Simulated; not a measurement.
# Magnetic state of MgMnGe from several starts

Wanted: the moments of MgMnGe and the energy of each order that was tried.

Calculated with an electronic-structure code; PBE; plane-wave spin-polarised DFT, collinear, default PAW files, self-consistent single point.

Most raw output is cut from this account.

### Step 1. The structure

Symmetry: P4/nmm, No. 129, tetragonal system. Conventional cell: a = 3.970 Å, b = 3.970 Å, c = 6.552 Å, α = 90.00°, β = 90.00°, γ = 90.00°. Nearest to Mg lie 5 Ge at 2.71 to 2.87 Å and 4 Mn at 2.97 Å. Nearest to Mn lie 4 Ge at 2.57 Å and 4 Mn at 2.81 Å and 4 Mg at 2.97 Å. Nearest to Ge lie 4 Mn at 2.57 Å and 5 Mg at 2.71 to 2.87 Å. Farther neighbours are not listed.

### Step 2. Run 1 (ferro ++)

A self-consistent run from these starting moments shows which magnetic state they lead to.

All moments start parallel, the simplest order.

input.yaml reads:

```yaml
crystal:
  lattice:
    - [3.97, 0.0, 0.0]
    - [0.0, 3.97, 0.0]
    - [0.0, 0.0, 6.552]
  atoms:
    - { symbol: Mg, position: [0.5, 0.0, 0.1623] }
    - { symbol: Mg, position: [0.0, 0.5, 0.8377] }
    - { symbol: Mn, position: [0.0, 0.0, 0.5], spin: 3.5 }
    - { symbol: Mn, position: [0.5, 0.5, 0.5], spin: 3.5 }
    - { symbol: Ge, position: [0.5, 0.0, 0.7483] }
    - { symbol: Ge, position: [0.0, 0.5, 0.2517] }
magnetization:
  spin_polarized: true
kpoints:
  mp_grid: { grid: [12, 12, 8] }
hamiltonian:
  xc: pbe
scf:
  occupations: { method: fermi_dirac, width: 0.1 }
  lower_state_search: "off"
checkpoint:
  write: ground.run
  compress: false
  write_wavefunctions: false
  write_every: 100000
```

The run is started by

```console
dft run input.yaml --threads 4 --pin off --max-ram 8192MiB --backend cpu --events-out ev --progress --plain --runs-dir out
```

Elapsed: 12 s, on 4 threads of Intel Xeon 6975P-C (Granite Rapids), shared host; peak memory 1.1 GiB; 47 s of CPU time.

Site moment by atom:

| atom | site moment (μB) |
| --- | --- |
| Mg1 | -0.02 |
| Mg2 | -0.02 |
| Mn3 | 2.46 |
| Mn4 | 2.46 |
| Ge5 | -0.10 |
| Ge6 | -0.10 |

The run ends ferromagnetic, with moments up to 2.46 μB.

### Step 3. Order 2, typed as antiferro +−

Opposed moments come next; the k mesh has the same density, so that energies compare.

input.yaml: that of step 2 with these lines changed.

```diff
@@ -9,3 +9,3 @@
     - { symbol: Mn, position: [0.0, 0.0, 0.5], spin: 3.5 }
-    - { symbol: Mn, position: [0.5, 0.5, 0.5], spin: 3.5 }
+    - { symbol: Mn, position: [0.5, 0.5, 0.5], spin: -3.5 }
     - { symbol: Ge, position: [0.5, 0.0, 0.7483] }
@@ -26 +26,6 @@
   write_every: 100000
+output:
+  write_density: true
+  write_potential: true
+  elf: true
+  volumetric_format: npy
```

It took 31 s on 4 threads; peak memory 1.2 GiB.

Site moment by atom:

| atom | site moment (μB) |
| --- | --- |
| Mg1 | 0.00 |
| Mg2 | 0.00 |
| Mn3 | 2.94 |
| Mn4 | -2.94 |
| Ge5 | 0.00 |
| Ge6 | 0.00 |

The run ends antiferromagnetic, with moments up to 2.94 μB, 16.8 meV an atom below the first run in free energy.

Spin density in the ac plane at fractional y = 0.000, with atoms of Mg and Mn and Ge within 0.2 Å of it.

Ten even steps from '0' (0.0 e/Å³) to '9' (5.1 e/Å³), each cell a mean:
```
00000000000000
00000000000000
00000000000000
00000000000000
00000000000000
00000000000000
00000000000000
00000000000000
00000000000000
32000000000012
85100000000026
95100000000027
42100000000013
10000000000001
00000000000000
00000000000000
00000000000000
00000000000000
00000000000000
00000000000000
00000000000000
00000000000000
00000000000000
```
Columns run along a (4.0 Å), rows up along c (6.6 Å). Atoms in or near the plane, at fractional coordinates: Mg at (0.50, 0.16), Mn at (0.00, 0.50), Ge at (0.50, 0.75).

Valence density in the ac plane at fractional y = 0.000, with atoms of Mg and Mn and Ge within 0.2 Å of it. It is the smooth field of the valence electrons, not physical close to the nuclei.

Ten steps, logarithmic in the rise over the least value, from '_' (0 e/Å³) to '@' (45 e/Å³), each cell a mean:
```
____________________________
____________......__________
__________....::....________
________..::====--::..______
________..==##%%**--..______
______..::++%%@@%%==..______
______....==##%%**--..______
....__....::--==--......__..
--::......................::
**++--..____________....==++
%%##==..______________::++##
%%##==..______________::++##
##**--..______________..==**
==--..________________..::--
....______________________..
____________________________
____________::::..__________
__________::++**++..________
________..==##%%##--________
__________==##%%##--________
__________::++**==..________
____________......__________
____________________________
```
Columns run along a (4.0 Å), rows up along c (6.6 Å). Atoms in or near the plane, at fractional coordinates: Mg at (0.50, 0.16), Mn at (0.00, 0.50), Ge at (0.50, 0.75).

ELF in the ac plane at fractional y = 0.000, with atoms of Mg and Mn and Ge within 0.2 Å of it. It is the smooth field of the valence electrons, not physical close to the nuclei.

Ten even steps from '_' (0.02) to '@' (0.88), each cell a mean:
```
__..::==**%%%%%%%%##**==....
....--++##############++::..
..::==****++++++++****++--::
::--++**++==::::--==++++==::
::--++++==::______--==++==--
::--++++==..______::==++++--
::--++++==::______--==++==::
....--++++--::::--==++==::..
--::::--++====--==++==::::::
##**--..--==++==++==::::==**
@@%%==..::--======--..::**%%
@@%%++::..::------::..::**@@
%%##--....::------::..::++##
==--::..::----------::..::==
......::----::::::----::....
....::--::..______..----::..
::::--::..__..::..__..----::
::::::..__::======..__::::::
::::::__..==--::==--__..::::
......____==--::==--____....
......____::======..____....
__......____......__......__
____..::--::::::::----::..__
```
Columns run along a (4.0 Å), rows up along c (6.6 Å). Atoms in or near the plane, at fractional coordinates: Mg at (0.50, 0.16), Mn at (0.00, 0.50), Ge at (0.50, 0.75).

### Step 4. Run 3 (antiferro q=(0,1/2,0) +−+−)

Wavevectors q are in fractions of the reciprocal vectors of the first cell as typed.

The cell is doubled to 12 atoms to hold this order.

input.yaml, the sections that differ from step 3:

```yaml
crystal:
  lattice:
    - [3.97, 0.0, 0.0]
    - [0.0, 7.94, 0.0]
    - [0.0, 0.0, 6.552]
  atoms:
    - { symbol: Mg, position: [0.5, 0.0, 0.1623] }
    - { symbol: Mg, position: [0.5, 0.5, 0.1623] }
    - { symbol: Mg, position: [0.0, 0.25, 0.8377] }
    - { symbol: Mg, position: [0.0, 0.75, 0.8377] }
    - { symbol: Mn, position: [0.0, 0.0, 0.5], spin: 3.5 }
    - { symbol: Mn, position: [0.0, 0.5, 0.5], spin: -3.5 }
    - { symbol: Mn, position: [0.5, 0.25, 0.5], spin: 3.5 }
    - { symbol: Mn, position: [0.5, 0.75, 0.5], spin: -3.5 }
    - { symbol: Ge, position: [0.5, 0.0, 0.7483] }
    - { symbol: Ge, position: [0.5, 0.5, 0.7483] }
    - { symbol: Ge, position: [0.0, 0.25, 0.2517] }
    - { symbol: Ge, position: [0.0, 0.75, 0.2517] }
kpoints:
  mp_grid: { grid: [12, 6, 8] }
# magnetization, hamiltonian, scf, checkpoint: as in step 3
# output: removed
```

Run time: 34 s. Hardware: 4 threads; peak memory 3.8 GiB.

Site moment by atom:

| atom | site moment (μB) |
| --- | --- |
| Mg1 | -0.01 |
| Mg2 | 0.01 |
| Mg3 | -0.01 |
| Mg4 | 0.01 |
| Mn5 | 2.79 |
| Mn6 | -2.79 |
| Mn7 | 2.79 |
| Mn8 | -2.79 |
| Ge9 | -0.04 |
| Ge10 | 0.04 |
| Ge11 | -0.04 |
| Ge12 | 0.04 |

The run ends antiferromagnetic, with moments up to 2.79 μB, 3.03 meV an atom below the first run in free energy.

### Step 5. Order 4, typed as antiferro q=(1/2,1/2,0) +−+−

The cell is doubled to 12 atoms to hold this order.

This run holds the same structure in another cell (a 3.970 → 7.940 Å, b 7.940 → 5.614 Å, γ 90.0 → 45.0°).

input.yaml, the sections that differ from step 4:

```yaml
crystal:
  lattice:
    - [7.94, 0.0, 0.0]
    - [3.97, 3.97, 0.0]
    - [0.0, 0.0, 6.552]
  atoms:
    - { symbol: Mg, position: [0.25, 0.0, 0.1623] }
    - { symbol: Mg, position: [0.75, 0.0, 0.1623] }
    - { symbol: Mg, position: [0.75, 0.5, 0.8377] }
    - { symbol: Mg, position: [0.25, 0.5, 0.8377] }
    - { symbol: Mn, position: [0.0, 0.0, 0.5], spin: 3.5 }
    - { symbol: Mn, position: [0.5, 0.0, 0.5], spin: -3.5 }
    - { symbol: Mn, position: [0.0, 0.5, 0.5], spin: 3.5 }
    - { symbol: Mn, position: [0.5, 0.5, 0.5], spin: -3.5 }
    - { symbol: Ge, position: [0.25, 0.0, 0.7483] }
    - { symbol: Ge, position: [0.75, 0.0, 0.7483] }
    - { symbol: Ge, position: [0.75, 0.5, 0.2517] }
    - { symbol: Ge, position: [0.25, 0.5, 0.2517] }
kpoints:
  mp_grid: { grid: [6, 12, 8] }
# magnetization, hamiltonian, scf, checkpoint: as in step 4
```

Run time: 24 s. Hardware: 4 threads; peak memory 2.9 GiB.

The run ends antiferromagnetic, with moments up to 2.70 μB, 21.3 meV an atom above the first run in free energy.

### Step 6. The states side by side

Lowest of the starts tried; no proof of the ground state. Ranking, by row:

| typed order | final state | order kept | energy over the lowest (meV an atom) | energy (meV a magnetic atom) | largest moment (μB) | net moment (μB a cell) | atoms |
| --- | --- | --- | --- | --- | --- | --- | --- |
| antiferro +- | antiferromagnetic | yes | 0 | 0 | 2.944 | 0 | 6 |
| antiferro q=(0,1/2,0) +-+- | antiferromagnetic | yes | 13.8 | 41.39 | 2.794 | 0 | 12 |
| ferro ++ | ferromagnetic | yes | 16.83 | 50.48 | 2.457 | 4.732 | 6 |
| antiferro q=(1/2,1/2,0) +-+- | antiferromagnetic | yes | 38.16 | 114.5 | 2.703 | 0 | 12 |

### Step 7. Do the couplings give these energies?

Couplings from a run on the lowest state (constrained moments), the nearest shells, then any above a tenth of the largest J:

| pair | distance (Å) | mean J (meV) | range within the shell (meV) |
| --- | --- | --- | --- |
| Mn–Mn | 2.81 | 15.5 | 0 |
| Mn–Mn | 3.97 | -6.80 | 0 |
| Mn–Mn | 5.61 | 18.6 | 0 |
| Mn–Mn | 6.28 | 4.40 | 0 |
| Mn–Mn | 6.55 | -1.06 | 0 |
| Mn–Mn | 7.13 | -0.239 | 0 |
| Mn–Mn | 7.66 | 1.40 | 0 |
| Mn–Mn | 7.94 | 4.03 | 0 |
| Mn–Mn | 8.42 | 2.36 | 0 |

With E = −Σ J e·e over ordered pairs, summed pair by pair out to 11.57 Å, the orders cost (meV a magnetic atom):

| typed order | self-consistent | from the couplings |
| --- | --- | --- |
| antiferro +- | 0.0 | 0.0 |
| antiferro q=(0,1/2,0) +-+- | 41.4 | 24.3 |
| ferro ++ | 50.5 | -202.5 |
| antiferro q=(1/2,1/2,0) +-+- | 114.5 | -148.4 |

### Step 8. Results

```yaml
lowest_state_found: antiferromagnetic (typed antiferro +−)
largest_site_moment_in_that_state: 2.94 μB
net_moment_a_cell_in_that_state: 0 μB
next_state: antiferromagnetic, 41.4 meV a magnetic atom higher
```

What this shows: Of the runs that finished, the antiferromagnetic state from the start «antiferro +−» lies lowest, with moments up to 2.94 μB, 41 meV a magnetic atom below the next, another antiferromagnetic state. A coupling run on the lowest state with moments reads a negative rotation (-401 meV a cell at q = (0.00, 0.00, 0.25) of its cell, a point of a coarse mesh), so another order, collinear or not, may lie lower; for orders in the ranking the self-consistent energies outweigh this reading. The couplings rank the orders otherwise than the self-consistent runs; why was not tested.

Caveats: Only free energies at a smearing of 0.1 eV are compared; with states at the Fermi level the differences shift at zero width. Only 4 distinct collinear end states were compared; further patterns, canted and longer-period orders are not in the ranking. The cell is a database entry; whether it is the phase that this substance takes at low temperature was not checked, so the results belong to this structure alone. The program's own search for lower states was off in the run that this rests on.

[Logs and program files are shortened in this print: banners, set-up blocks, solver, clock and traceback lines can be left out without a mark of their own.]

[Logs are printed without paths, hosts, clocks, repeated set-up lines and the standing remarks that a program may print on its own settings, such as how far it seeks lower states.]

[Hosts, paths, dates, database ids (printed as entryN), source tags and the programs' standing remarks are cut or masked in the printed files.]

[Where a cell is said to come from a database of computed structures, the database is the Materials Project.]
